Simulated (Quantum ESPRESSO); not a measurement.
**Angle-resolved view of monolayer H-MoSe2**

Aim: the bands that angle-resolved photoemission would see on monolayer H-MoSe2, and the vacuum level.

From the literature, measured:
- Band energy, valence band maximum at K minus that at Gamma: 0.44 eV (micro-ARPES; exfoliated monolayer, graphene cap, graphite support; 110 K; Monolayer on graphite with graphene cap; analyzer energy resolution about 50 meV). “Determination of band offsets, hybridization, and exciton binding in 2D semiconductor heterostructures”, 2017, pmc:5298850.
- Spin–orbit splitting, valence band splitting at K: 180 meV (ARPES (earlier work); monolayer MoSe2; rounded literature value quoted for comparison). Quoted in “Electronic Structure, Surface Doping, and Optical Response in Epitaxial WSe2 Thin Films”, 2016, arxiv:1603.06308.
- Spin–orbit splitting, A-B splitting at K, earlier experiment: 180 meV (angle-resolved photoemission and absorption; quoted from earlier work; literature value quoted for comparison, from another sample; combines photoemission and absorption). Quoted in “Anomalous valley polarization in monolayer MoSe2”, 2015, arxiv:1503.08631.

Calculated with Quantum ESPRESSO 7.5; DFT, PBE, plane waves, ultrasoft GBRV pseudopotentials, scalar-relativistic, in the first sound run; inputs show where later runs differ.

The database entry behind the starting cell has ideal inner coordinates that were not refined, so it need not match the best structure at ambient conditions.

## (1) Starting point

The structure is hexagonal, space group P6_3/mmc (No. 194). Conventional cell: a = 3.288 Å, b = 3.288 Å, c = 12.900 Å, α = 90.00°, β = 90.00°, γ = 120.00°. Mo has 6 Se at 2.49 Å nearest. Se has 3 Mo at 2.49 Å nearest. Farther neighbours and most contacts between anions are not listed.

## (2) The crystal that the slab is cut from: self-consistent run

The crystal itself, as given and without relaxation, is the reference for what the surface changes.

Contents of scf.in:

```
&control
  calculation = 'scf'
  prefix = 'pes'
  outdir = './tmp'
  pseudo_dir = './pp'
  tprnfor = .true.
  tstress = .true.
/
&system
  ibrav = 0
  nat = 6
  ntyp = 2
  ecutwfc = 40.0
  ecutrho = 200.0
  occupations = 'smearing'
  nbnd = 38
  smearing = 'fd'
  degauss = 0.00147
/
&electrons
  conv_thr = 6e-09
  mixing_beta = 0.5
  electron_maxstep = 120
/
ATOMIC_SPECIES
Mo 95.9500 mo_pbe_v1.uspp.F.UPF
Se 78.9710 se_pbe_v1.uspp.F.UPF
CELL_PARAMETERS angstrom
 3.288000000 0.000000000 0.000000000
 -1.644000000 2.847491528 0.000000000
 0.000000000 0.000000000 12.900000000
ATOMIC_POSITIONS crystal
Mo 0.666666667 0.333333333 0.750000000
Mo 0.333333333 0.666666667 0.250000000
Se 0.666666667 0.333333333 0.375000000
Se 0.333333333 0.666666667 0.875000000
Se 0.666666667 0.333333333 0.125000000
Se 0.333333333 0.666666667 0.625000000
K_POINTS automatic
12 12 2 0 0 0
```

Command:

```console
$ OMP_NUM_THREADS=1 mpirun -n 8 pw.x -nk 8 -in scf.in > scf.out
```

Log:

```text
Program PWSCF v.7.5 starts

     This program is part of the open-source Quantum ESPRESSO suite
     for quantum simulation of materials; please cite
         "P. Giannozzi et al., J. Phys.:Condens. Matter 21 395502 (2009);
         "P. Giannozzi et al., J. Phys.:Condens. Matter 29 465901 (2017);
         "P. Giannozzi et al., J. Chem. Phys. 152 154105 (2020);
          URL
     in publications or presentations arising from this work. More details at

     Parallel version (MPI & OpenMP), running on       8 processor cores
     Number of MPI processes:                 8
     Threads/MPI process:                     1

     MPI processes distributed on     1 nodes
     9591 MiB available memory on the printing compute node when the environment starts

     Current dimensions of program PWSCF are:
     Max number of different atomic species (ntypx) = 10
     Max number of k-points (npk) =  40000
     Max angular momentum in pseudopotentials (lmaxx) =  4
     Message from routine setup:
     using ibrav=0 with symmetry is DISCOURAGED, use correct ibrav instead

     K-points division:     npool     =       8
     Subspace diagonalization in iterative solution of the eigenvalue problem:
     a serial algorithm will be used

     G-vector sticks info
     --------------------
     sticks:   dense  smooth     PW     G-vecs:    dense   smooth      PW
     Sum         517     433    127                38713    28035    4681

     Using Slab Decomposition

     bravais-lattice index     =            0
     lattice parameter (alat)  =       6.2134  a.u.
     unit-cell volume          =     815.0431 (a.u.)^3
     number of atoms/cell      =            6
     number of atomic types    =            2
     number of electrons       =        52.00
     number of Kohn-Sham states=           38
     kinetic-energy cutoff     =      40.0000  Ry
     charge density cutoff     =     200.0000  Ry
     scf convergence threshold =      6.0E-09
     mixing beta               =       0.5000
     number of iterations used =            8  plain     mixing
     Exchange-correlation= SLA  PW   PBE  PBE
                           (   1   4   3   4   0   0   0)

     celldm(1)=   6.213419  celldm(2)=   0.000000  celldm(3)=   0.000000
     celldm(4)=   0.000000  celldm(5)=   0.000000  celldm(6)=   0.000000

     crystal axes: (cart. coord. in units of alat)
               a(1) = (   1.000000   0.000000   0.000000 )
               a(2) = (  -0.500000   0.866025   0.000000 )
               a(3) = (   0.000000   0.000000   3.923358 )

     reciprocal axes: (cart. coord. in units 2 pi/alat)
               b(1) = (  1.000000  0.577350 -0.000000 )
               b(2) = (  0.000000  1.154701  0.000000 )
               b(3) = (  0.000000 -0.000000  0.254884 )

     PseudoPot. # 1 for Mo read from file:
     ./pp/mo_pbe_v1.uspp.F.UPF
     Pseudo is Ultrasoft + core correction, Zval = 14.0
     Generated by new atomic code, or converted to UPF format
     Using radial grid of  889 points,  6 beta functions with:
                l(1) =   0
                l(2) =   0
                l(3) =   1
                l(4) =   1
                l(5) =   2
                l(6) =   2
     Q(r) pseudized with  6 coefficients,  rinner =    1.000   1.000   1.000
                                                       1.000   1.000

     PseudoPot. # 2 for Se read from file:
     ./pp/se_pbe_v1.uspp.F.UPF
     Pseudo is Ultrasoft + core correction, Zval =  6.0
     Generated by new atomic code, or converted to UPF format
     Using radial grid of  877 points,  6 beta functions with:
                l(1) =   0
                l(2) =   0
                l(3) =   1
                l(4) =   1
                l(5) =   2
                l(6) =   2
     Q(r) pseudized with  8 coefficients,  rinner =    1.300   1.300   1.300
                                                       1.300   1.300

     atomic species   valence    mass     pseudopotential
     Mo               14.00    95.95000     Mo( 1.00)
     Se                6.00    78.97100     Se( 1.00)

     24 Sym. Ops., with inversion, found (12 have fractional translation)

   Cartesian axes

     site n.     atom                  positions (alat units)
         1        Mo     tau(   1) = (   0.5000000   0.2886751   2.9425182  )
         2        Mo     tau(   2) = (  -0.0000000   0.5773503   0.9808394  )
         3        Se     tau(   3) = (   0.5000000   0.2886751   1.4712591  )
         4        Se     tau(   4) = (  -0.0000000   0.5773503   3.4329380  )
         5        Se     tau(   5) = (   0.5000000   0.2886751   0.4904197  )
         6        Se     tau(   6) = (  -0.0000000   0.5773503   2.4520985  )

     number of k points=    38  Fermi-Dirac smearing, width (Ry)=  0.0015
                       cart. coord. in units 2pi/alat
        k(    1) = (   0.0000000   0.0000000   0.0000000), wk =   0.0069444
        k(    2) = (   0.0000000   0.0000000  -0.1274419), wk =   0.0069444
        k(    3) = (   0.0000000   0.0962250   0.0000000), wk =   0.0416667
        k(    4) = (   0.0000000   0.0962250  -0.1274419), wk =   0.0416667
        k(    5) = (   0.0000000   0.1924501   0.0000000), wk =   0.0416667
        k(    6) = (   0.0000000   0.1924501  -0.1274419), wk =   0.0416667
        k(    7) = (   0.0000000   0.2886751   0.0000000), wk =   0.0416667
        k(    8) = (   0.0000000   0.2886751  -0.1274419), wk =   0.0416667
        k(    9) = (   0.0000000   0.3849002   0.0000000), wk =   0.0416667
        k(   10) = (   0.0000000   0.3849002  -0.1274419), wk =   0.0416667
        k(   11) = (   0.0000000   0.4811252   0.0000000), wk =   0.0416667
        k(   12) = (   0.0000000   0.4811252  -0.1274419), wk =   0.0416667
        k(   13) = (   0.0000000  -0.5773503   0.0000000), wk =   0.0208333
        k(   14) = (   0.0000000  -0.5773503  -0.1274419), wk =   0.0208333
        k(   15) = (   0.0833333   0.1443376   0.0000000), wk =   0.0416667
        k(   16) = (   0.0833333   0.1443376  -0.1274419), wk =   0.0416667
[...]
k(   31) = (   0.1666667   0.5773503   0.0000000), wk =   0.0416667
        k(   32) = (   0.1666667   0.5773503  -0.1274419), wk =   0.0416667
        k(   33) = (   0.2500000   0.4330127   0.0000000), wk =   0.0416667
        k(   34) = (   0.2500000   0.4330127  -0.1274419), wk =   0.0416667
        k(   35) = (   0.2500000   0.5292377   0.0000000), wk =   0.0833333
        k(   36) = (   0.2500000   0.5292377  -0.1274419), wk =   0.0833333
        k(   37) = (   0.3333333   0.5773503   0.0000000), wk =   0.0138889
[...]
9.8858  10.7667  13.1726  13.1726  13.2232  13.2232  13.4611  13.4611
    13.6360  13.6360  15.9375  16.3219  18.6461  18.8246

          k = 0.0000 0.0000-0.1274 (  3482 PWs)   bands (ev):

   -50.5487 -50.5487 -24.7199 -24.7199 -24.5468 -24.5468 -24.5468 -24.5468
    -4.2234  -4.2234  -3.0115  -3.0115   4.5243   4.5243   7.8320   7.8320
     7.8320   7.8320   8.4006   8.4006   8.9108   8.9108   8.9108   8.9108
    10.5702  10.5702  13.1900  13.1900  13.1900  13.1900  13.5561  13.5561
    13.5561  13.5561  16.1604  16.1604  18.8268  18.8268

          k = 0.0000 0.0962 0.0000 (  3493 PWs)   bands (ev):

   -50.5471 -50.5471 -24.7159 -24.7158 -24.5658 -24.5657 -24.5511 -24.5510
    -4.2244  -3.9943  -3.1575  -2.7968   4.2175   5.2300   7.2835   7.5798
     7.6015   7.9230   7.9408   8.5013   8.7286   8.7724   8.9923   9.6925
    10.0502  10.5927  12.9485  12.9755  13.1389  13.2582  13.2910  13.3142
    13.4044  13.4913  16.5036  16.8250  18.8881  19.1967

          k = 0.0000 0.0962-0.1274 (  3498 PWs)   bands (ev):

   -50.5471 -50.5471 -24.7159 -24.7159 -24.5658 -24.5658 -24.5511 -24.5511
    -4.1258  -4.1258  -2.9622  -2.9622   4.6345   4.6345   7.5894   7.5894
     7.9317   7.9317   8.0646   8.0646   8.7506   8.7506   9.1009   9.1009
    10.4671  10.4671  12.9530  12.9530  13.2219  13.2219  13.3024  13.3024
    13.4478  13.4478  16.6890  16.6890  19.3430  19.3430

          k = 0.0000 0.1925 0.0000 (  3469 PWs)   bands (ev):

[...]
13.6407  13.8119  17.4412  17.8798  19.1352  19.6644

          k = 0.0000 0.1925-0.1274 (  3464 PWs)   bands (ev):

[...]
13.7407  13.7407  17.6924  17.6924  19.3287  19.3287

          k = 0.0000 0.2887 0.0000 (  3459 PWs)   bands (ev):

[...]
13.9646  14.2349  17.7745  18.1961  18.7876  18.9847

          k = 0.0000 0.2887-0.1274 (  3496 PWs)   bands (ev):

[...]
14.1092  14.1092  17.9195  17.9195  18.8951  18.8951

          k = 0.0000 0.3849 0.0000 (  3487 PWs)   bands (ev):

[...]
14.1842  14.5495  17.0622  17.6502  17.9822  18.0643

          k = 0.0000 0.3849-0.1274 (  3480 PWs)   bands (ev):

[...]
14.3715  14.3715  17.1916  17.1916  18.3621  18.3621

          k = 0.0000 0.4811 0.0000 (  3482 PWs)   bands (ev):

[...]
14.5210  14.7268  15.9714  16.5926  17.4451  17.9121

          k = 0.0000 0.4811-0.1274 (  3490 PWs)   bands (ev):

[...]
14.5100  14.5100  16.3659  16.3659  17.7164  17.7164

          k = 0.0000-0.5774 0.0000 (  3508 PWs)   bands (ev):

[...]
14.6624  14.7823  15.5898  15.9654  17.2746  18.1598

          k = 0.0000-0.5774-0.1274 (  3504 PWs)   bands (ev):

[...]
14.5510  14.5510  15.9646  15.9646  17.6444  17.6444

          k = 0.0833 0.1443 0.0000 (  3489 PWs)   bands (ev):

[...]
13.6007  13.7312  17.2869  17.6317  19.0059  19.8372

          k = 0.0833 0.1443-0.1274 (  3482 PWs)   bands (ev):

[...]
13.6719  13.6719  17.4888  17.4888  19.4729  19.4729

          k = 0.0833 0.2406 0.0000 (  3483 PWs)   bands (ev):

[...]
k = 0.0833 0.2406-0.1274 (  3480 PWs)   bands (ev):

[...]
k = 0.0833 0.3368 0.0000 (  3476 PWs)   bands (ev):

[...]
k = 0.0833 0.3368-0.1274 (  3482 PWs)   bands (ev):

[...]
k = 0.0833 0.4330 0.0000 (  3487 PWs)   bands (ev):

[...]
k = 0.0833 0.4330-0.1274 (  3482 PWs)   bands (ev):

[...]
k = 0.0833 0.5292 0.0000 (  3490 PWs)   bands (ev):

[...]
k = 0.0833 0.5292-0.1274 (  3482 PWs)   bands (ev):

[...]
k = 0.1667 0.2887 0.0000 (  3490 PWs)   bands (ev):

[...]
k = 0.1667 0.2887-0.1274 (  3484 PWs)   bands (ev):

[...]
k = 0.1667 0.3849 0.0000 (  3490 PWs)   bands (ev):

[...]
k = 0.1667 0.3849-0.1274 (  3484 PWs)   bands (ev):

[...]
k = 0.1667 0.4811 0.0000 (  3483 PWs)   bands (ev):

[...]
k = 0.1667 0.4811-0.1274 (  3476 PWs)   bands (ev):

[...]
k = 0.1667 0.5774 0.0000 (  3482 PWs)   bands (ev):

[...]
k = 0.1667 0.5774-0.1274 (  3490 PWs)   bands (ev):

[...]
k = 0.2500 0.4330 0.0000 (  3474 PWs)   bands (ev):

[...]
k = 0.2500 0.4330-0.1274 (  3462 PWs)   bands (ev):

[...]
14.6435  14.6435  17.4303  17.4303  18.6541  18.6542

          k = 0.2500 0.5292 0.0000 (  3464 PWs)   bands (ev):

[...]
14.4311  15.0588  16.4125  16.9788  17.5589  18.7626

          k = 0.2500 0.5292-0.1274 (  3468 PWs)   bands (ev):

[...]
14.6801  14.6801  16.9388  16.9388  18.1906  18.1906

          k = 0.3333 0.5774 0.0000 (  3456 PWs)   bands (ev):

   -50.5202 -50.5202 -24.7584 -24.7584 -24.7198 -24.7197 -24.6513 -24.6513
    -2.1202  -2.1202  -1.9750  -1.9750   4.8750   5.0415   5.5121   5.5121
     5.9639   6.2154   6.7326   6.7326   7.1077   7.1077   8.3016   8.3016
    10.1009  10.2737  11.6505  11.6505  12.5249  13.4390  13.4390  13.5311
    14.8331  14.8331  16.1099  17.4294  17.4294  17.8610

          k = 0.3333 0.5774-0.1274 (  3492 PWs)   bands (ev):

   -50.5202 -50.5202 -24.7584 -24.7584 -24.7198 -24.7198 -24.6513 -24.6513
    -2.1201  -2.1201  -1.9751  -1.9751   4.9496   4.9496   5.5411   5.5411
     6.0978   6.0978   6.5134   6.5134   7.4279   7.4279   8.1598   8.1598
    10.1772  10.1772  11.6522  11.6522  12.9732  12.9732  13.4845  13.4845
    14.7445  14.7445  16.9478  16.9478  17.8081  17.8081

     the Fermi energy is    11.1890 ev

!    total energy              =    -453.37198757 Ry
     estimated scf accuracy    <          2.0E-09 Ry
     smearing contrib. (-TS)   =      -0.00000000 Ry
     internal energy E=F+TS    =    -453.37198757 Ry

     The total energy is F=E-TS. E is the sum of the following terms:
     one-electron contribution =    -182.24904447 Ry
     hartree contribution      =     113.71249592 Ry
     xc contribution           =    -157.90510406 Ry
     ewald contribution        =    -226.93033496 Ry

     convergence has been achieved in   9 iterations

     Forces acting on atoms (cartesian axes, Ry/au):

     atom    1 type  1   force =    -0.00000000    0.00000000    0.00000000
     atom    2 type  1   force =     0.00000000   -0.00000000   -0.00000000
     atom    3 type  2   force =     0.00000000    0.00000000    0.04267010
     atom    4 type  2   force =     0.00000000    0.00000000    0.04267010
     atom    5 type  2   force =     0.00000000    0.00000000   -0.04267010
     atom    6 type  2   force =    -0.00000000    0.00000000   -0.04267010

     Total force =     0.085340     Total SCF correction =     0.000086

     Computing stress (Cartesian axis) and pressure

          total   stress  (Ry/bohr**3)                   (kbar)     P=       78.16
   0.00040787   0.00000000  -0.00000000           60.00        0.00       -0.00
   0.00000000   0.00040787  -0.00000000            0.00       60.00       -0.00
  -0.00000000  -0.00000000   0.00077814           -0.00       -0.00      114.47

     XML data file, charge density, pseudopotentials, collected wavefunctions

     Called by init_run:

     Called by electrons:

     Called by c_bands:

     Called by *egterg:

     Called by h_psi:
                                        0.00s GPU  (     253 calls)

     General routines

     Parallel routines

=------------------------------------------------------------------------------=
   JOB DONE.
=------------------------------------------------------------------------------=
```

It took 16 s on 8 MPI ranks of Arm Neoverse V1, shared host.

This step gave:

```yaml
free_energy: -6168.4401 eV
fermi_energy: 11.19 eV
pressure: 7.816 GPa
gap_on_the_k_mesh: 0.8838 eV
```

At this level the gap is 0.88 eV on the k-mesh of the self-consistent run, which can miss the band edges.

(Part 1 of 11 ends here.)

[Logs are printed without paths, hosts, clocks, repeated set-up lines and the standing remarks that a program may print on its own settings, such as how far it seeks lower states.]

[Hosts, paths, dates, database ids (printed as entryN), source tags and the programs' standing remarks are cut or masked in the printed files.]

[Maps of the electrostatic potential energy from the unnamed code leave out the sawtooth potential of an applied field or a dipole correction, so their vacuum need not be flat; work functions include it.]
